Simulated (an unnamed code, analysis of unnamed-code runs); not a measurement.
# A hop of O in B2O3 (Cmc2_1), charge +2

Aim: the barrier of one jump in B2O3 (Cmc2_1) at charge +2: V_O hop (2.4 Å). The model is a cell of 120 host atoms with 1 O taken out; O is the atom that moves.

Method: plane-wave PAW DFT, PBEsol; nudged elastic band between two relaxed defect structures at fixed charge in a uniform background, in the unnamed code.

### Step 1. The starting structure

The cell holds 119 atoms: 48 B and 71 O. Its edges and angles: a = 9.090 Å, b = 9.090 Å, c = 12.403 Å, α = 90.0°, β = 90.0°, γ = 61.2°. It derives from B2O3 (space group Cmc2_1). Nearest the centre at fractional (0.419, 0.726, 0.486): B100 at 0.83 Å, O46 at 1.19 Å, O109 at 2.09 Å, O107 at 2.13 Å, B42 at 2.20 Å, B44 at 2.25 Å, O97 at 2.43 Å, B14 at 2.56 Å. The cell carries charge +2.

The cell's shortest repeat is 9.1 Å.

### Step 2. Relaxation of the start point, charge +2

The ends come first: from an unrelaxed start the top is counted from too high an energy, and the barrier comes out too low. Small random displacements break the symmetry of the ideal sites, so that the defect can distort if it gains by it. The charge of +2 is set by the electron count, and a uniform background keeps the cell neutral.

File qp2_c120k1s.start/input.yaml:

```yaml
crystal:
  lattice:
    - [7.82613652, -4.62425029, 0.0]
    - [7.82613652, 4.62425029, 0.0]
    - [0.0, 0.0, 12.40321566]
  atoms:
    - { symbol: B, position: [0.00316275, 0.16197423, 0.18923033] }
    - { symbol: B, position: [0.49683725, 0.33802577, 0.02256367] }
[... 6 atom lines left out ...]
    - { symbol: O, position: [0.33015121, 0.4604434, 0.30620152] }
[... 1 atom line left out ...]
    - { symbol: B, position: [0.00316275, 0.16197423, 0.52256367] }
    - { symbol: B, position: [0.49683725, 0.33802577, 0.355897] }
    - { symbol: B, position: [0.16197423, 0.00316275, 0.355897] }
    - { symbol: B, position: [0.33802577, 0.49683725, 0.52256367] }
    - { symbol: O, position: [0.37759302, 0.12240698, 0.50000362] }
[... 1 atom line left out ...]
    - { symbol: O, position: [0.4604434, 0.33015121, 0.47286819] }
    - { symbol: O, position: [0.0395566, 0.16984879, 0.63953485] }
    - { symbol: O, position: [0.33015121, 0.4604434, 0.63953485] }
    - { symbol: O, position: [0.16984879, 0.0395566, 0.47286819] }
[... 1 atom line left out ...]
    - { symbol: B, position: [0.49683725, 0.33802577, 0.68923033] }
    - { symbol: B, position: [0.16197423, 0.00316275, 0.68923033] }
[... 10 atom lines left out ...]
    - { symbol: B, position: [0.33802577, 0.99683725, 0.18923033] }
    - { symbol: O, position: [0.37759302, 0.62240698, 0.16667029] }
[... 3 atom lines left out ...]
    - { symbol: O, position: [0.33015121, 0.9604434, 0.30620152] }
[... 1 atom line left out ...]
    - { symbol: B, position: [0.00316275, 0.66197423, 0.52256367] }
    - { symbol: B, position: [0.49683725, 0.83802577, 0.355897] }
    - { symbol: B, position: [0.16197423, 0.50316275, 0.355897] }
    - { symbol: B, position: [0.33802577, 0.99683725, 0.52256367] }
    - { symbol: O, position: [0.12240698, 0.87759302, 0.33333695] }
    - { symbol: O, position: [0.4604434, 0.83015121, 0.47286819] }
    - { symbol: O, position: [0.0395566, 0.66984879, 0.63953485] }
    - { symbol: O, position: [0.33015121, 0.9604434, 0.63953485] }
    - { symbol: O, position: [0.16984879, 0.5395566, 0.47286819] }
[... 1 atom line left out ...]
    - { symbol: B, position: [0.49683725, 0.83802577, 0.68923033] }
[... 3 atom lines left out ...]
    - { symbol: O, position: [0.12240698, 0.87759302, 0.66667029] }
    - { symbol: O, position: [0.4604434, 0.83015121, 0.80620152] }
[... 11 atom lines left out ...]
    - { symbol: O, position: [0.83015121, 0.4604434, 0.30620152] }
[... 4 atom lines left out ...]
    - { symbol: B, position: [0.83802577, 0.49683725, 0.52256367] }
[... 1 atom line left out ...]
    - { symbol: O, position: [0.62240698, 0.37759302, 0.33333695] }
[... 2 atom lines left out ...]
    - { symbol: O, position: [0.83015121, 0.4604434, 0.63953485] }
[... 6 atom lines left out ...]
    - { symbol: O, position: [0.62240698, 0.37759302, 0.66667029] }
[... 4 atom lines left out ...]
    - { symbol: B, position: [0.50316275, 0.66197423, 0.18923033] }
[... 6 atom lines left out ...]
    - { symbol: O, position: [0.5395566, 0.66984879, 0.30620152] }
[... 2 atom lines left out ...]
    - { symbol: B, position: [0.50316275, 0.66197423, 0.52256367] }
    - { symbol: B, position: [0.99683725, 0.83802577, 0.355897] }
    - { symbol: B, position: [0.66197423, 0.50316275, 0.355897] }
[... 1 atom line left out ...]
    - { symbol: O, position: [0.87759302, 0.62240698, 0.50000362] }
    - { symbol: O, position: [0.62240698, 0.87759302, 0.33333695] }
    - { symbol: O, position: [0.9604434, 0.83015121, 0.47286819] }
    - { symbol: O, position: [0.5395566, 0.66984879, 0.63953485] }
[... 1 atom line left out ...]
    - { symbol: O, position: [0.66984879, 0.5395566, 0.47286819] }
[... 1 atom line left out ...]
    - { symbol: B, position: [0.99683725, 0.83802577, 0.68923033] }
    - { symbol: B, position: [0.66197423, 0.50316275, 0.68923033] }
[... 2 atom lines left out ...]
    - { symbol: O, position: [0.62240698, 0.87759302, 0.66667029] }
[... 3 atom lines left out ...]
    - { symbol: O, position: [0.66984879, 0.5395566, 0.80620152] }
total_charge: 2
basis:
  ecutwfc: 420
  xc_grid: 2
hamiltonian:
  xc: pbesol
kpoints:
  mp_grid: { grid: [1, 1, 1], shift: [0.25, 0.25, 0.25] }
scf:
  occupations: { method: fixed }
  max_iter: 150
output:
  forces: true
relax:
  f_tol: 0.02
  max_steps: 70
  random_displacement: { amplitude: 0.03, seed: 1369 }
```

On the command line:

```
dft run input.yaml --threads 4 --pin off --max-ram 14131MiB --backend cpu --events-out ev --progress --plain --runs-dir out
```

Numbers of over 12 decimals in the logs are rounded to 6 here.

Log:

```text
[... repeated set-up lines and file paths are left out, and long positions are rounded to six places ...]
The last accepted step is kept in <dir> (removed where the run ends without a failure and the disk answers)
Engine: dft, aarch64-unknown-linux-gnu
Pseudopotentials: kind: paw
Pseudopotential: B, paw, valence charge 3, recommended cutoff 420 eV (normal), B.paw
Pseudopotential: O, paw, valence charge 6, recommended cutoff 420 eV (normal), O.paw
Functional definition: PBEsol
  exchange = pbesol_x
  correlation = pbesol_c
Crystal: 119 atoms, lattice volume = 897.745 Å³
Basis set: ecut = 420 eV, 17557 PW (Γ), exchange–correlation on 128×128×180 points (8 copies of the dense FFT grid, shifted against one another)
Bands: 403, of which v1, the nominal top of the filled ones, is band 284 counted from 1 (283 counted from 0)
Symmetry: 1 space group operations
k-points: 1
Non-local potential: B, projectors of the file, l = 0: 2, l = 1: 2, l = 2: 1
Non-local potential: O, projectors of the file, l = 0: 2, l = 1: 2, l = 2: 1
PAW form: soft (Blöchl's): semilocal exchange-correlation on the pseudo side does not see the compensation charge
PAW frozen core: B, regenerated for the run's functional, and the local potential with it (the file was generated under x = pbe(κ = 0.804, μ = 0.219515), c = pbe(β = 0.066725))
PAW frozen core: O, regenerated for the run's functional, and the local potential with it (the file was generated under x = pbe(κ = 0.804, μ = 0.219515), c = pbe(β = 0.066725))
PAW one-centre angular grid: B, 110 points (default); XC on 64 Gauss nodes
PAW one-centre angular grid: O, 110 points (default); XC on 64 Gauss nodes
Initial density: superposition of atomic densities (neutral atoms scaled as one to the charged cell's electrons: chi_scale 0, normalization atom), corrected by the library's trained network
Initial wavefunctions: pseudopotential atomic-orbital guess
Functional: x = pbesol(κ = 0.804, μ = 0.123457), c = pbesol(β = 0.046)
SCF iter   1: F=—  HF=-47267.381778 eV  |F-HF|=—  |Δ(HF+E_count)|=         —  Δρ=1.22e-2  dr2=5.21e0  ethr=1.77e-3  ⟨swp⟩=5.0  Hψ=1300  notcnv=0  defer=117
preconditioner: auto → Resta (q_TF=auto, 2.528 Å⁻¹)  ε∞=3.3  [insulator: Δε(μ)=1.489 eV  Ē_g=19.287 eV  n_scr=236 (ndim 8)  ℏωp=29.5 eV  f_vac=0.044  ε∞_Penn≈3.3]
SCF iter   2: F=—  HF=-47266.171419 eV  |F-HF|=—  |Δ(HF+E_count)|=    1.21e0  Δρ=5.49e-3  dr2=2.53e-1  ethr=9.17e-4  ⟨swp⟩=3.0  Hψ=415  notcnv=0  defer=117
SCF iter   3: F=—  HF=-47266.183314 eV  |F-HF|=—  |Δ(HF+E_count)|=   1.19e-2  Δρ=4.99e-3  dr2=7.23e-1  ethr=4.46e-5  ⟨swp⟩=2.0  Hψ=509  notcnv=0  defer=117
SCF iter   4: F=—  HF=-47266.644989 eV  |F-HF|=—  |Δ(HF+E_count)|=   4.62e-1  Δρ=1.88e-2  dr2=1.16e1  ethr=4.46e-5  ⟨swp⟩=3.0  Hψ=505  notcnv=0  defer=117  recentre
SCF iter   5: F=—  HF=-47266.171421 eV  |F-HF|=—  |Δ(HF+E_count)|=   4.74e-1  Δρ=1.18e-2  dr2=5.15e0  ethr=4.46e-5  ⟨swp⟩=3.0  Hψ=418  notcnv=0  defer=117
SCF iter   6: F=—  HF=-47266.195545 eV  |F-HF|=—  |Δ(HF+E_count)|=   2.41e-2  Δρ=4.77e-3  dr2=7.79e-1  ethr=4.46e-5  ⟨swp⟩=3.0  Hψ=394  notcnv=0  defer=117
SCF iter   7: F=—  HF=-47266.169551 eV  |F-HF|=—  |Δ(HF+E_count)|=   2.60e-2  Δρ=4.00e-3  dr2=5.76e-1  ethr=4.46e-5  ⟨swp⟩=2.0  Hψ=290  notcnv=0  defer=85
automatic band count: iteration 7 solves 371 bands in place of 403: the levels show a gap, and the empty bands left out lie too high to hold charge; the band table lists the bands solved (type scf.n_extra_bands for more)
SCF iter   8: F=—  HF=-47266.155780 eV  |F-HF|=—  |Δ(HF+E_count)|=   1.38e-2  Δρ=3.52e-3  dr2=4.58e-1  ethr=4.46e-5  ⟨swp⟩=1.0  Hψ=288  notcnv=0  defer=85
SCF iter   9: F=—  HF=-47266.140682 eV  |F-HF|=—  |Δ(HF+E_count)|=   1.51e-2  Δρ=2.74e-3  dr2=2.71e-1  ethr=4.46e-5  ⟨swp⟩=1.0  Hψ=288  notcnv=0  defer=83
SCF iter  10: F=—  HF=-47266.128784 eV  |F-HF|=—  |Δ(HF+E_count)|=   1.19e-2  Δρ=1.56e-3  dr2=5.94e-2  ethr=4.46e-5  ⟨swp⟩=1.0  Hψ=288  notcnv=0  defer=85
SCF iter  11: F=—  HF=-47266.127903 eV  |F-HF|=—  |Δ(HF+E_count)|=   8.81e-4  Δρ=9.75e-4  dr2=1.10e-2  ethr=1.05e-5  ⟨swp⟩=2.0  Hψ=380  notcnv=0  defer=85
SCF iter  12: F=—  HF=-47266.129910 eV  |F-HF|=—  |Δ(HF+E_count)|=   2.01e-3  Δρ=1.79e-3  dr2=1.17e-1  ethr=1.94e-6  ⟨swp⟩=2.0  Hψ=508  notcnv=0  defer=85  recentre
SCF iter  13: F=—  HF=-47266.126809 eV  |F-HF|=—  |Δ(HF+E_count)|=   3.10e-3  Δρ=9.31e-4  dr2=1.89e-2  ethr=1.94e-6  ⟨swp⟩=2.0  Hψ=503  notcnv=0  defer=83
SCF iter  14: F=—  HF=-47266.126187 eV  |F-HF|=—  |Δ(HF+E_count)|=   6.23e-4  Δρ=3.48e-4  dr2=3.14e-3  ethr=1.94e-6  ⟨swp⟩=2.0  Hψ=502  notcnv=0  defer=83
SCF iter  15: F=—  HF=-47266.128916 eV  |F-HF|=—  |Δ(HF+E_count)|=   2.73e-3  Δρ=8.70e-4  dr2=2.70e-2  ethr=5.53e-7  ⟨swp⟩=1.0  Hψ=288  notcnv=0  defer=83
SCF iter  16: F=—  HF=-47266.128398 eV  |F-HF|=—  |Δ(HF+E_count)|=   5.18e-4  Δρ=2.97e-4  dr2=3.09e-3  ethr=5.53e-7  ⟨swp⟩=2.0  Hψ=289  notcnv=0  defer=83
SCF iter  17: F=—  HF=-47266.128362 eV  |F-HF|=—  |Δ(HF+E_count)|=   3.52e-5  Δρ=1.20e-4  dr2=4.82e-4  ethr=5.43e-7  ⟨swp⟩=1.0  Hψ=288  notcnv=0  defer=83
SCF iter  18: F=—  HF=-47266.128354 eV  |F-HF|=—  |Δ(HF+E_count)|=   8.63e-6  Δρ=2.16e-5  dr2=1.48e-5  ethr=8.49e-8  ⟨swp⟩=1.0  Hψ=288  notcnv=0  defer=83
SCF iter  19: F=-47266.128352 eV  HF=-47266.128354 eV  |F-HF|=1.89e-6  |Δ(HF+E_count)|=   2.96e-7  Δρ=8.13e-6  dr2=2.16e-6  ethr=1.76e-9  ⟨swp⟩=3.0  Hψ=780  notcnv=0
SCF 1 converged in 19 iterations: F = -47266.128352 eV  dr2 = 2.16e-6
  greatest PAW one-centre occupation: 0.863 electrons in one spin orbital (limit 2), on the O atom at site 54 (counted from 0), in its partial waves of l = 0
relax step   1: F+E_penalty+E_count = -47266.12835162 eV  Δ(F+E_penalty+E_count) = +0.000e0 eV  max|allowed force component| = 4.224e0 eV/Å  Δτ_max = 0.0000 Å  (19 SCF iters, dr2 threshold 1.00e-5 eV, accepted)
[... the SCF cycles and remarks between the steps are left out from here to the last step ...]
relax step   2: F+E_penalty+E_count = -47268.89263076 eV  Δ(F+E_penalty+E_count) = -2.764e0 eV  max|allowed force component| = 4.908e0 eV/Å  Δτ_max = 0.1625 Å  (6 SCF iters, dr2 threshold 1.00e-4 eV, accepted)
relax step   3: F+E_penalty+E_count = -47271.45445214 eV  Δ(F+E_penalty+E_count) = -2.562e0 eV  max|allowed force component| = 2.275e0 eV/Å  Δτ_max = 0.1951 Å  (6 SCF iters, dr2 threshold 1.00e-4 eV, accepted)
relax step   4: F+E_penalty+E_count = -47271.34051152 eV  Δ(F+E_penalty+E_count) = +1.139e-1 eV  max|allowed force component| = 2.079e0 eV/Å  Δτ_max = 0.2000 Å  (6 SCF iters, dr2 threshold 1.00e-4 eV, rejected (line search))
relax step   5: F+E_penalty+E_count = -47271.97340714 eV  Δ(F+E_penalty+E_count) = -5.190e-1 eV  max|allowed force component| = 1.015e0 eV/Å  Δτ_max = 0.1000 Å  (10 SCF iters, accepted)
relax step   6: F+E_penalty+E_count = -47272.08151656 eV  Δ(F+E_penalty+E_count) = -1.081e-1 eV  max|allowed force component| = 1.282e-1 eV/Å  Δτ_max = 0.0890 Å  (6 SCF iters, dr2 threshold 1.00e-4 eV, accepted)
relax step   7: F+E_penalty+E_count = -47272.08670536 eV  Δ(F+E_penalty+E_count) = -5.189e-3 eV  max|allowed force component| = 1.905e-2 eV/Å  Δτ_max = 0.0159 Å  (6 SCF iters, dr2 threshold 1.03e-6 eV, accepted)
iter 1 solved again at ethr=3.82e-11 eV; its pass at ethr=3.10e-3 eV (dr2=2.17e-7 eV) is discarded
SCF iter   1: F=—  HF=-47272.086721 eV  |F-HF|=—  |Δ(HF+E_count)|=         —  Δρ=5.08e-6  dr2=2.16e-7  ethr=3.82e-11  ⟨swp⟩=1.0  Hψ=766  notcnv=0  defer=83
automatic band count: iteration 1 solves 371 bands in place of 403: the levels show a gap, and the empty bands left out lie too high to hold charge; the band table lists the bands solved (type scf.n_extra_bands for more)
SCF iter   2: F=-47272.086705 eV  HF=-47272.086705 eV  |F-HF|=8.53e-8  |Δ(HF+E_count)|=   1.53e-5  Δρ=1.57e-6  dr2=5.19e-8  ethr=1.76e-11  ⟨swp⟩=2.0  Hψ=1151  notcnv=0
SCF 8 converged in 2 iterations: F = -47272.086705 eV  dr2 = 5.19e-8
relax step   8: F+E_penalty+E_count = -47272.08670544 eV  Δ(F+E_penalty+E_count) = -8.588e-8 eV  max|allowed force component| = 1.909e-2 eV/Å  Δτ_max = 0.0000 Å  (2 SCF iters, accepted)
SCF converged after 2 iterations
Free energy (F): -47272.086705 eV
Harris-Foulkes:  -47272.086705 eV  (|F-HF|=8.53e-8)
Internal energy: -47272.086705 eV  (E = F + TS)
E sigma→0 (E₀):  -47272.086705 eV
Fermi energy:    5.818028 eV
--- Per-component energies (eV) ---
  E_band       = -1414.521062
  E_kinetic    = 14927.164715
  E_local      = -29510.792981  (includes V_loc(G=0)·N_el)
  E_nonlocal   = 3982.421669
  E_hartree    = 10181.971454
  E_xc         = -6673.808218
  E_vxc        = -8425.631617  (∫ρ·V_xc dr)
  E_paw        = -14513.004649  (= ΣΔE_a)
  E_vpaw       = -2751.815661  (= ΣTr[D̂ρ^β])
  E_aug_tail   = 0.182608  (compensation charges beyond the density's cutoff)
  E_ewald      = -25669.432869
  E_core_change = 3.211566  (= ΣΔE_core)
  E_smearing   = -0.000000  (= −TS)
  E_closure    = -0.000000  (closes the sum)
  E_deformation_potential = 30.194408  (in the stress; not in F)
  Σ components = -47272.086705   (vs F -47272.086705, Δ=0.00e0)
--- Forces (eV/Å), atoms counted from 1 ---
  atom   1  B     -0.00408692    -0.00196948     0.00273106
  atom   2  B     -0.00129121    -0.00069571     0.00401650
  [... 11 atoms left out ...]
  atom  14  B     -0.01908698     0.01163685     0.01873174
  [... 5 atoms left out ...]
  atom  20  O      0.00023524     0.00293569     0.00476492
  [... 21 atoms left out ...]
  atom  42  B      0.00102040     0.01460138     0.01378135
  [... 1 atom left out ...]
  atom  44  B      0.00200032    -0.01094476    -0.01314250
  [... 1 atom left out ...]
  atom  46  O      0.00902095     0.00316939    -0.00350892
  [... 1 atom left out ...]
  atom  48  O     -0.00075268     0.00233352     0.00208501
  [... 48 atoms left out ...]
  atom  97  O     -0.00198464     0.00145239    -0.01058474
  [... 2 atoms left out ...]
  atom 100  B      0.01855451     0.00633513     0.01706330
  [... 6 atoms left out ...]
  atom 107  O      0.00003770     0.00334207    -0.00543441
  [... 1 atom left out ...]
  atom 109  O     -0.00661096    -0.01207046     0.00222942
  [... 10 atoms left out ...]
  max |Σ_I F_I| component: 9.66e-5 eV/Å
--- Relaxed structure (8 steps of the walk, 7 accepted, 0 SCFs on fresh bases) ---
  F+E_penalty+E_count = -47272.08670544 eV   max|allowed force component| = 1.909e-2 eV/Å
  atoms:
    - { symbol: B, position: [0.002147, 0.162545, 0.188146] }
    - { symbol: B, position: [0.497275, 0.338141, 0.021168] }
    [... 11 atoms left out ...]
    - { symbol: B, position: [0.316349, 0.447347, 0.526821] }
    [... 5 atoms left out ...]
    - { symbol: O, position: [0.170562, 0.040384, 0.473898] }
    [... 21 atoms left out ...]
    - { symbol: B, position: [0.495496, 0.839488, 0.349885] }
    [... 1 atom left out ...]
    - { symbol: B, position: [0.331504, 1.002996, 0.525747] }
    [... 1 atom left out ...]
    - { symbol: O, position: [0.455392, 0.828311, 0.471401] }
    [... 1 atom left out ...]
    - { symbol: O, position: [0.328901, 0.963546, 0.640957] }
    [... 48 atoms left out ...]
    - { symbol: O, position: [0.537743, 0.669934, 0.304937] }
    [... 2 atoms left out ...]
    - { symbol: B, position: [0.552523, 0.683575, 0.526822] }
    [... 6 atoms left out ...]
    - { symbol: O, position: [0.542409, 0.674075, 0.636782] }
    [... 1 atom left out ...]
    - { symbol: O, position: [0.670032, 0.542668, 0.473536] }
    [... 10 atoms left out ...]
```

Run time: 2.3 min. Hardware: 4 threads of Arm Neoverse V1, shared host; peak memory 1.8 GiB; 8.8 min of CPU time.

The steps of the relaxation:

```tsv
step	energy less that of the first step (eV)	largest force component (eV/Å)
1	0.0000	4.2236
2	-2.7643	4.9081
3	-5.3261	2.2754
4	-5.2122	2.0787
5	-5.8451	1.0155
6	-5.9532	0.1282
7	-5.9584	0.0191
8	-5.9584	0.0191
```

Relaxation step 4 was tried and not accepted.

The atoms that moved most (Å, from the sites as typed, ahead of the random displacement):

```tsv
atom	dx	dy	dz	length
B14	-0.556	-0.129	0.053	0.573
B100	0.556	-0.129	0.053	0.573
B70	-0.016	-0.094	0.030	0.100
B73	0.016	-0.094	0.030	0.100
B51	0.045	0.055	0.052	0.088
B52	-0.045	0.055	0.052	0.088
B43	-0.002	0.012	-0.074	0.075
B42	0.002	0.013	-0.074	0.075
```

Neighbours of O46 at the end:

```tsv
atom	distance (Å)
B100	1.365
B42	1.565
B44	1.587
O20	2.368
O39	2.379
O109	2.379
O107	2.394
O97	2.420
O15	2.426
O48	2.427
O105	2.451
```

Read from the output:

```
free energy                                                                                       : -47272.0867 eV
r.m.s. move of the farther half of the atoms                                                      : 0.01806 Å
largest move from the ideal geometry of this structure, a common shift of the far atoms taken out : 0.5757 Å
```

The relaxation gained 5.958 eV and ended with a largest force component of 0.019 eV/Å.

(Continued in part 2 of 3.)

[Logs are printed without paths, hosts, clocks, repeated set-up lines and the standing remarks that a program may print on its own settings, such as how far it seeks lower states.]

[Hosts, paths, dates, database ids (printed as entryN), source tags and the programs' standing remarks are cut or masked in the printed files.]
